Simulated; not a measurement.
## WSi2 with a W vacancy: unfolded bands

Aim: the bands of WSi2 with a W vacancy unfolded onto the small cell's zone, to see what the defect does to them. Spin–orbit coupling is left out of the bands throughout.

Main program and level: unnamed code; DFT, r2SCAN, plane-wave PAW, default files, scalar-relativistic.

**1. The host crystal**

The structure is tetragonal, space group I4/mmm (No. 139). The conventional cell has a = 3.214 Å, b = 3.214 Å, c = 7.830 Å, α = 90.00°, β = 90.00°, γ = 90.00°. Nearest to W lie 10 Si at 2.62 Å. Nearest to Si lie 5 Si at 2.59 to 2.63 Å and 5 W at 2.62 Å. Farther neighbours are not listed.

**2. The host crystal**

The perfect host is the reference for the supercell.

File input.yaml:

```yaml
crystal:
  lattice:
    - [-1.6069, 1.6069, 3.91495]
    - [1.6069, -1.6069, 3.91495]
    - [1.6069, 1.6069, -3.91495]
  atoms:
    - { symbol: W, position: [0.0, 0.0, 0.0] }
    - { symbol: Si, position: [0.6653, 0.6653, 0.0] }
    - { symbol: Si, position: [0.3347, 0.3347, 0.0] }
kpoints:
  mp_grid: { grid: [10, 10, 10] }
scf:
  occupations: { method: fermi_dirac, width: 0.05 }
  n_extra_bands: 4
hamiltonian:
  xc: r2scan
  pseudopotentials: { kind: paw }
output:
  forces: true
  stress: true
```

The run is started by

```console
$ dft run input.yaml --threads 4 --pin off --max-ram 10240MiB --backend cpu --events-out ev --progress --plain --runs-dir out
```

Numbers of over 12 decimals in the logs are rounded to 6 here.

The log of the run:

```text
scf.n_extra_bands = 4 over 11 filled bands (N_el = 22.0): the run solves 15 bands
Engine: dft, x86_64-unknown-linux-gnu
Pseudopotentials: kind: paw
Pseudopotential: W, paw, valence charge 14, recommended cutoff 500 eV (meta_gga), W.paw
Pseudopotential: Si, paw, valence charge 4, recommended cutoff 500 eV (meta_gga), Si.paw
Functional definition: r2SCAN
  parameter k0 = 0.174
  parameter k1 = 0.065
  parameter a1 = 4.9479
  exchange = r2scan_x(k0 = k0, k1 = k1, a1 = a1)
  correlation = r2scan_c
Crystal: 3 atoms, lattice volume = 40.436 Å³
Basis set: ecut = 500 eV, 1039 PW (Γ), exchange–correlation on 144×144×144 points (64 copies of the dense FFT grid, shifted against one another)
Bands: 15, of which v1, the nominal top of the filled ones, is band 11 counted from 1 (10 counted from 0)
Symmetry: 16 space group operations
Space group: I4/mmm (ITA 139), of the structure as read, at distance tolerance 3.4e-5 Å
k-points: 102 of 1000
Non-local potential: W, projectors of the file, l = 0: 3, l = 1: 2, l = 2: 2, l = 3: 1
Non-local potential: Si, projectors of the file, l = 0: 2, l = 1: 2, l = 2: 2
PAW form: soft (Blöchl's): semilocal exchange-correlation on the pseudo side does not see the compensation charge
PAW frozen core: W, regenerated for the run's functional (the file was generated under x = pbe(κ = 0.804, μ = 0.219515), c = pbe(β = 0.066725))
PAW frozen core: Si, regenerated for the run's functional (the file was generated under x = pbe(κ = 0.804, μ = 0.219515), c = pbe(β = 0.066725))
PAW one-centre angular grid: W, 590 points (default); XC on 160 Gauss nodes
PAW one-centre angular grid: Si, 302 points (default); XC on 160 Gauss nodes
Initial density: superposition of atomic densities (neutral atoms: chi_scale 0, normalization atom), corrected by the library's trained network
Initial wavefunctions: pseudopotential atomic-orbital guess
Functional: x = r2scan, c = r2scan; τ floored in thin density (d = 2e-4 eV/Å³)
SCF iter   1: F=—  HF=-11676.314353 eV  |F-HF|=—  |Δ(HF+E_count)|=         —  Δρ=9.72e-3  dr2=5.88e-2  dr2_τ=8.52e-2  ethr=1.77e-3  ⟨swp⟩=5.9  Hψ=9149  notcnv=0
preconditioner: auto → none  [insulator: Δε(μ)=0.154 eV  Ē_g=8.614 eV  σ=0.050 eV  W_gap=0.62  n_scr=10 (ndim 8)  ℏωp=21.8 eV  f_vac=0.000  D(μ)=0.23/eV (n_scr^D=0)  ε∞_Penn≈7.4]
SCF iter   2: F=—  HF=-11676.375168 eV  |F-HF|=—  |Δ(HF+E_count)|=   6.08e-2  Δρ=7.50e-3  dr2=4.59e-2  dr2_τ=5.75e-3  ethr=2.67e-4  ⟨swp⟩=2.6  Hψ=3542  notcnv=0
SCF iter   3: F=—  HF=-11676.365554 eV  |F-HF|=—  |Δ(HF+E_count)|=   9.61e-3  Δρ=3.00e-3  dr2=1.89e-3  dr2_τ=1.25e-4  ethr=2.09e-4  ⟨swp⟩=2.2  Hψ=2463  notcnv=0
SCF iter   4: F=—  HF=-11676.366448 eV  |F-HF|=—  |Δ(HF+E_count)|=   8.94e-4  Δρ=4.44e-4  dr2=9.25e-5  dr2_τ=2.49e-5  ethr=8.60e-6  ⟨swp⟩=2.6  Hψ=2767  notcnv=0
SCF iter   5: F=—  HF=-11676.366426 eV  |F-HF|=—  |Δ(HF+E_count)|=   2.24e-5  Δρ=1.20e-4  dr2=4.96e-6  dr2_τ=7.26e-7  ethr=4.20e-7  ⟨swp⟩=2.1  Hψ=2203  notcnv=0
SCF iter   6: F=—  HF=-11676.366426 eV  |F-HF|=—  |Δ(HF+E_count)|=   4.63e-7  Δρ=4.43e-5  dr2=6.27e-7  dr2_τ=5.37e-8  ethr=2.25e-8  ⟨swp⟩=2.3  Hψ=2521  notcnv=0
SCF iter   7: F=-11676.366426 eV  HF=-11676.366426 eV  |F-HF|=1.73e-8  |Δ(HF+E_count)|=   4.19e-7  Δρ=8.46e-6  dr2=1.80e-8  dr2_τ=1.01e-9  ethr=4.55e-10  ⟨swp⟩=5.0  Hψ=5774  notcnv=0
SCF 1 converged in 7 iterations: F = -11676.366426 eV  dr2 = 1.80e-8
  greatest PAW one-centre occupation: 0.999 electrons in one spin orbital (limit 2), on the W atom at site 0 (counted from 0), in its partial waves of l = 0
SCF converged after 7 iterations
Free energy (F): -11676.366426 eV
Harris-Foulkes:  -11676.366426 eV  (|F-HF|=1.73e-8)
Internal energy: -11676.364216 eV  (E = F + TS)
E sigma→0 (E₀):  -11676.365321 eV
Entropy (-TS):   -0.002210 eV (-0.737 meV/atom)
Fermi energy:    16.712484 eV
--- Per-component energies (eV) ---
  E_band       = -96.350313
  E_kinetic    = 542.251958
  E_local      = -946.929105  (includes V_loc(G=0)·N_el)
  E_nonlocal   = 49.182452
  E_hartree    = 373.480350
  E_xc         = -356.596343
  E_vxc        = -366.866227  (∫ρ·V_xc dr)
  E_paw        = -9632.530042  (= ΣΔE_a)
  E_vpaw       = -138.982867  (= ΣTr[D̂ρ^β])
  E_aug_tail   = -0.000047  (compensation charges beyond the density's cutoff)
  E_vtau       = 18.029820  (kinetic-family band-sum trace: ∫τ·v_τ [+ j·A + Jᵃ·Aᵃ] dr)
  E_ewald      = -1704.482625
  E_core_change = -0.740815  (= ΣΔE_core)
  E_smearing   = -0.002210  (= −TS)
  E_closure    = 0.000000  (closes the sum)
  Σ components = -11676.366426   (vs F -11676.366426, Δ=0.00e0)
--- Forces (eV/Å), atoms counted from 1 ---
  atom   1  W      0.00000000     0.00000000    -0.00000000
  atom   2  Si     0.00000000     0.00000000    -0.07080540
  atom   3  Si     0.00000000     0.00000000     0.07080540
  max |Σ_I F_I| component: 5.55e-17 eV/Å
--- Stress (GPa, compression-positive) ---
       -0.659380      -0.000000       0.000000
       -0.000000      -0.659380      -0.000000
        0.000000       0.000000      -2.227277
  P = ⅓ Tr σ = -1.1820 GPa (-11.820 kbar)
```

Elapsed: 2.3 s, on 4 threads of AMD EPYC 7B13 (Zen 3), shared host; peak memory 0.65 GiB; 8.1 s of CPU time.

Reading the cycles: dr2 is the Hartree energy of the density residual (eV), the measure of convergence; HF is the Harris–Foulkes estimate of the energy, which meets the free energy F at convergence.

This step gave:

```yaml
free_energy: -11676.3664 eV
energy_at_zero_smearing: -11676.3653 eV
smearing_term_ts: 0.002210 eV
fermi_energy: 16.71 eV
symmetry_operations: 16
pressure: -1.182 GPa
```

The run ends at a pressure of -1.18 GPa, with forces up to 0.071 eV/Å.

**3. Relaxation**

System of this step: Si16W7. The cell holds 23 atoms: 7 W and 16 Si. Its edges and angles: a = 6.428 Å, b = 6.428 Å, c = 7.830 Å, α = 90.0°, β = 90.0°, γ = 90.0°. It derives from Si2W. How the cell was made: vacancy; removed: W. Nearest the centre at fractional (0.750, 0.750, 0.500): Si8 at 2.62 Å, Si16 at 2.62 Å, Si10 at 2.62 Å, Si9 at 2.62 Å, Si18 at 2.62 Å, Si17 at 2.62 Å, Si12 at 2.62 Å, Si20 at 2.62 Å.

Atoms near a foreign or missing neighbour move off the ideal sites, so they are relaxed first.

File input.yaml:

```yaml
crystal:
  lattice:
    - [6.4276, 0.0, 0.0]
    - [0.0, 6.4276, 0.0]
    - [0.0, 0.0, 7.8299]
  atoms:
    - { symbol: W, position: [0.0, 0.0, 0.0] }
    - { symbol: W, position: [0.5, 0.0, 0.0] }
    - { symbol: W, position: [0.0, 0.5, 0.0] }
    - { symbol: W, position: [0.25, 0.25, 0.5] }
    - { symbol: W, position: [0.5, 0.5, 0.0] }
    - { symbol: W, position: [0.75, 0.25, 0.5] }
    - { symbol: W, position: [0.25, 0.75, 0.5] }
    - { symbol: Si, position: [0.0, 0.0, 0.6653] }
    - { symbol: Si, position: [0.5, 0.0, 0.6653] }
    - { symbol: Si, position: [0.0, 0.5, 0.6653] }
    - { symbol: Si, position: [0.25, 0.25, 0.1653] }
    - { symbol: Si, position: [0.5, 0.5, 0.6653] }
    - { symbol: Si, position: [0.75, 0.25, 0.1653] }
    - { symbol: Si, position: [0.25, 0.75, 0.1653] }
    - { symbol: Si, position: [0.75, 0.75, 0.1653] }
    - { symbol: Si, position: [0.0, 0.0, 0.3347] }
    - { symbol: Si, position: [0.5, 0.0, 0.3347] }
    - { symbol: Si, position: [0.0, 0.5, 0.3347] }
    - { symbol: Si, position: [0.25, 0.25, 0.8347] }
    - { symbol: Si, position: [0.5, 0.5, 0.3347] }
    - { symbol: Si, position: [0.75, 0.25, 0.8347] }
    - { symbol: Si, position: [0.25, 0.75, 0.8347] }
    - { symbol: Si, position: [0.75, 0.75, 0.8347] }
kpoints:
  mp_grid: { grid: [6, 6, 4] }
scf:
  occupations: { method: fermi_dirac, width: 0.05 }
  n_extra_bands: 24
hamiltonian:
  xc: r2scan
  pseudopotentials: { kind: paw }
output:
  forces: true
relax:
  f_tol: 0.04
  max_steps: 40
```

The log of the run:

```text
[...]
Crystal: 23 atoms, lattice volume = 323.485 Å³
Basis set: ecut = 500 eV, 8249 PW (Γ), exchange–correlation on 192×192×240 points (64 copies of the dense FFT grid, shifted against one another)
Bands: 105, of which v1, the nominal top of the filled ones, is band 81 counted from 1 (80 counted from 0)
Symmetry: 16 space group operations
[...]
k-points: 30 of 144
[...]
SCF iter   1: F=—  HF=-83009.390442 eV  |F-HF|=—  |Δ(HF+E_count)|=         —  Δρ=9.64e-3  dr2=6.43e-1  dr2_τ=5.91e-1  ethr=1.77e-3  ⟨swp⟩=7.2  Hψ=13973  notcnv=0  defer=174
[...]
SCF iter   6: F=-83009.707441 eV  HF=-83009.707441 eV  |F-HF|=2.48e-7  |Δ(HF+E_count)|=   3.05e-6  Δρ=3.93e-5  dr2=5.47e-6  dr2_τ=4.29e-7  ethr=2.47e-8  ⟨swp⟩=3.8  Hψ=11338  notcnv=0
SCF 1 converged in 6 iterations: F = -83009.707441 eV  dr2 = 5.47e-6
[...]
relax step   1: F+E_penalty+E_count = -83009.70744086 eV  Δ(F+E_penalty+E_count) = +0.000e0 eV  max|allowed force component| = 4.392e-1 eV/Å  Δτ_max = 0.0000 Å  (6 SCF iters, dr2 threshold 4.00e-5 eV, accepted)
[...]
iter 1 solved again at ethr=4.97e-5 eV; its pass at ethr=3.10e-3 eV (dr2=8.04e-2 eV) is discarded
[...]
SCF iter   6: F=-83009.810766 eV  HF=-83009.810766 eV  |F-HF|=2.93e-7  |Δ(HF+E_count)|=   4.12e-6  Δρ=1.62e-5  dr2=1.68e-6  dr2_τ=1.74e-7  ethr=7.44e-9  ⟨swp⟩=4.0  Hψ=9499  notcnv=0
SCF 2 converged in 6 iterations: F = -83009.810766 eV  dr2 = 1.68e-6
relax step   2: F+E_penalty+E_count = -83009.81076557 eV  Δ(F+E_penalty+E_count) = -1.033e-1 eV  max|allowed force component| = 1.290e-1 eV/Å  Δτ_max = 0.0516 Å  (6 SCF iters, dr2 threshold 1.21e-5 eV, accepted)
SCF iter   1: F=—  HF=-83009.808251 eV  |F-HF|=—  |Δ(HF+E_count)|=         —  Δρ=6.10e-4  dr2=4.48e-3  dr2_τ=2.06e-2  ethr=1.14e-5  ⟨swp⟩=2.1  Hψ=5745  notcnv=0  defer=438
[...]
SCF iter   7: F=-83009.814828 eV  HF=-83009.814828 eV  |F-HF|=5.38e-9  |Δ(HF+E_count)|=   1.09e-9  Δρ=1.63e-6  dr2=1.96e-8  dr2_τ=1.71e-9  ethr=6.17e-11  ⟨swp⟩=4.1  Hψ=9618  notcnv=0
SCF 3 converged in 7 iterations: F = -83009.814828 eV  dr2 = 1.96e-8
relax step   3: F+E_penalty+E_count = -83009.81482848 eV  Δ(F+E_penalty+E_count) = -4.063e-3 eV  max|allowed force component| = 3.785e-2 eV/Å  Δτ_max = 0.0063 Å  (7 SCF iters, accepted)
[...]
SCF iter   2: F=-83009.814828 eV  HF=-83009.814828 eV  |F-HF|=1.03e-9  |Δ(HF+E_count)|=   1.62e-9  Δρ=1.07e-6  dr2=8.96e-9  dr2_τ=1.89e-10  ethr=1.20e-11  ⟨swp⟩=3.6  Hψ=7150  notcnv=0
SCF 4 converged in 2 iterations: F = -83009.814828 eV  dr2 = 8.96e-9
[...]
SCF converged after 2 iterations
Free energy (F): -83009.814828 eV
[...]
Internal energy: -83009.785406 eV  (E = F + TS)
E sigma→0 (E₀):  -83009.800117 eV
Entropy (-TS):   -0.029423 eV (-1.279 meV/atom)
Fermi energy:    15.176248 eV
[...]
--- Forces (eV/Å), atoms counted from 1 ---
  atom   1  W     -0.03784650    -0.03784650     0.00000000
  atom   2  W      0.03784650    -0.03784650     0.00000000
  atom   3  W     -0.03784650     0.03784650     0.00000000
  atom   4  W     -0.00000000     0.00000000     0.00000000
  atom   5  W      0.03784650     0.03784650     0.00000000
  atom   6  W      0.00000000    -0.00000000     0.00000000
  atom   7  W     -0.00000000    -0.00000000     0.00000000
  atom   8  Si     0.00691028     0.00691028    -0.00543567
  atom   9  Si    -0.00691028     0.00691028    -0.00543567
  atom  10  Si     0.00691028    -0.00691028    -0.00543567
  atom  11  Si     0.00000000     0.00000000     0.00581846
  atom  12  Si    -0.00691028    -0.00691028    -0.00543567
  atom  13  Si     0.00000000     0.00000000    -0.01875450
  atom  14  Si     0.00000000     0.00000000    -0.01875450
  atom  15  Si     0.00000000     0.00000000    -0.03193337
  atom  16  Si     0.00691028     0.00691028     0.00543567
  atom  17  Si    -0.00691028     0.00691028     0.00543567
  atom  18  Si     0.00691028    -0.00691028     0.00543567
  atom  19  Si     0.00000000     0.00000000    -0.00581846
  atom  20  Si    -0.00691028    -0.00691028     0.00543567
  atom  21  Si     0.00000000     0.00000000     0.01875450
  atom  22  Si    -0.00000000     0.00000000     0.01875450
  atom  23  Si     0.00000000     0.00000000     0.03193337
  max |Σ_I F_I| component: 1.91e-17 eV/Å
--- Relaxed structure (3 steps of the walk, 3 accepted, 0 SCFs on fresh bases) ---
  F+E_penalty+E_count = -83009.81482848 eV   max|allowed force component| = 3.785e-2 eV/Å
  atoms:
    - { symbol: W, position: [-0.000368174, -0.000368174, -1.1559191278317002e-19] }
    - { symbol: W, position: [0.500368, -0.000368174, -1.1559191278317002e-19] }
    - { symbol: W, position: [-0.000368174, 0.500368, -1.1559191278317002e-19] }
    - { symbol: W, position: [0.250000, 0.250000, 0.500000] }
    - { symbol: W, position: [0.500368, 0.500368, -1.1559191278317002e-19] }
    - { symbol: W, position: [0.750000, 0.250000, 0.500000] }
    - { symbol: W, position: [0.250000, 0.750000, 0.500000] }
    - { symbol: Si, position: [-0.00418085, -0.00418085, 0.661905] }
    - { symbol: Si, position: [0.504181, -0.00418085, 0.661905] }
    - { symbol: Si, position: [-0.00418085, 0.504181, 0.661905] }
    - { symbol: Si, position: [0.250000, 0.250000, 0.167890] }
    - { symbol: Si, position: [0.504181, 0.504181, 0.661905] }
    - { symbol: Si, position: [0.750000, 0.250000, 0.166979] }
    - { symbol: Si, position: [0.250000, 0.750000, 0.166979] }
    - { symbol: Si, position: [0.750000, 0.750000, 0.163504] }
    - { symbol: Si, position: [-0.00418085, -0.00418085, 0.338095] }
    - { symbol: Si, position: [0.504181, -0.00418085, 0.338095] }
    - { symbol: Si, position: [-0.00418085, 0.504181, 0.338095] }
    - { symbol: Si, position: [0.250000, 0.250000, 0.832110] }
    - { symbol: Si, position: [0.504181, 0.504181, 0.338095] }
    - { symbol: Si, position: [0.750000, 0.250000, 0.833021] }
    - { symbol: Si, position: [0.250000, 0.750000, 0.833021] }
    - { symbol: Si, position: [0.750000, 0.750000, 0.836496] }
```

It took 54 s on 4 threads; peak memory 2.4 GiB.

Step by step:

```csv
step,energy less that of the first step (eV),largest force component (eV/Å)
1,0.0000,0.4392
2,-0.1033,0.1290
3,-0.1074,0.0378
```

The run keeps the 16 symmetry operations that it works with, so distortions that break them were not tested.

The atoms that moved most (Å):

```
atom      dx      dy      dz  length
Si20   0.027   0.027   0.027   0.046
Si17   0.027  -0.027   0.027   0.046
Si18  -0.027   0.027   0.027   0.046
Si16  -0.027  -0.027   0.027   0.046
Si12   0.027   0.027  -0.027   0.046
 Si9   0.027  -0.027  -0.027   0.046
Si10  -0.027   0.027  -0.027   0.046
 Si8  -0.027  -0.027  -0.027   0.046
```

Final coordinates:

```cif
data_structure
_symmetry_space_group_name_H-M 'P 1'
_symmetry_Int_Tables_number 1
_cell_length_a 6.4276
_cell_length_b 6.4276
_cell_length_c 7.8299
_cell_angle_alpha 90.000
_cell_angle_beta 90.000
_cell_angle_gamma 90.000
_cell_volume 323.48
loop_
_atom_site_label
_atom_site_type_symbol
_atom_site_fract_x
_atom_site_fract_y
_atom_site_fract_z
_atom_site_occupancy
W1 W 0.99963 0.99963 0.00000 1
W2 W 0.50037 0.99963 0.00000 1
W3 W 0.99963 0.50037 0.00000 1
W4 W 0.25000 0.25000 0.50000 1
W5 W 0.50037 0.50037 0.00000 1
W6 W 0.75000 0.25000 0.50000 1
W7 W 0.25000 0.75000 0.50000 1
Si8 Si 0.99582 0.99582 0.66190 1
Si9 Si 0.50418 0.99582 0.66190 1
Si10 Si 0.99582 0.50418 0.66190 1
Si11 Si 0.25000 0.25000 0.16789 1
Si12 Si 0.50418 0.50418 0.66190 1
Si13 Si 0.75000 0.25000 0.16698 1
Si14 Si 0.25000 0.75000 0.16698 1
Si15 Si 0.75000 0.75000 0.16350 1
Si16 Si 0.99582 0.99582 0.33810 1
Si17 Si 0.50418 0.99582 0.33810 1
Si18 Si 0.99582 0.50418 0.33810 1
Si19 Si 0.25000 0.25000 0.83211 1
Si20 Si 0.50418 0.50418 0.33810 1
Si21 Si 0.75000 0.25000 0.83302 1
Si22 Si 0.25000 0.75000 0.83302 1
Si23 Si 0.75000 0.75000 0.83650 1
```

Numbers from this step:

- free energy: -83009.8148 eV
- energy at zero smearing: -83009.8001 eV
- smearing term TS: 0.02942 eV
- Fermi energy: 15.18 eV

The relaxation ends 4.7 meV an atom lower, with a largest force component of 0.038 eV/Å.

(Part 1 of 3 ends here.)

[Logs are printed without paths, hosts, clocks, repeated set-up lines and the standing remarks that a program may print on its own settings, such as how far it seeks lower states.]

[Hosts, paths, dates, database ids (printed as entryN), source tags and the programs' standing remarks are cut or masked in the printed files.]

[Maps of the electrostatic potential energy from the program leave out the sawtooth potential of an applied field or a dipole correction, so their vacuum need not be flat; work functions include it.]
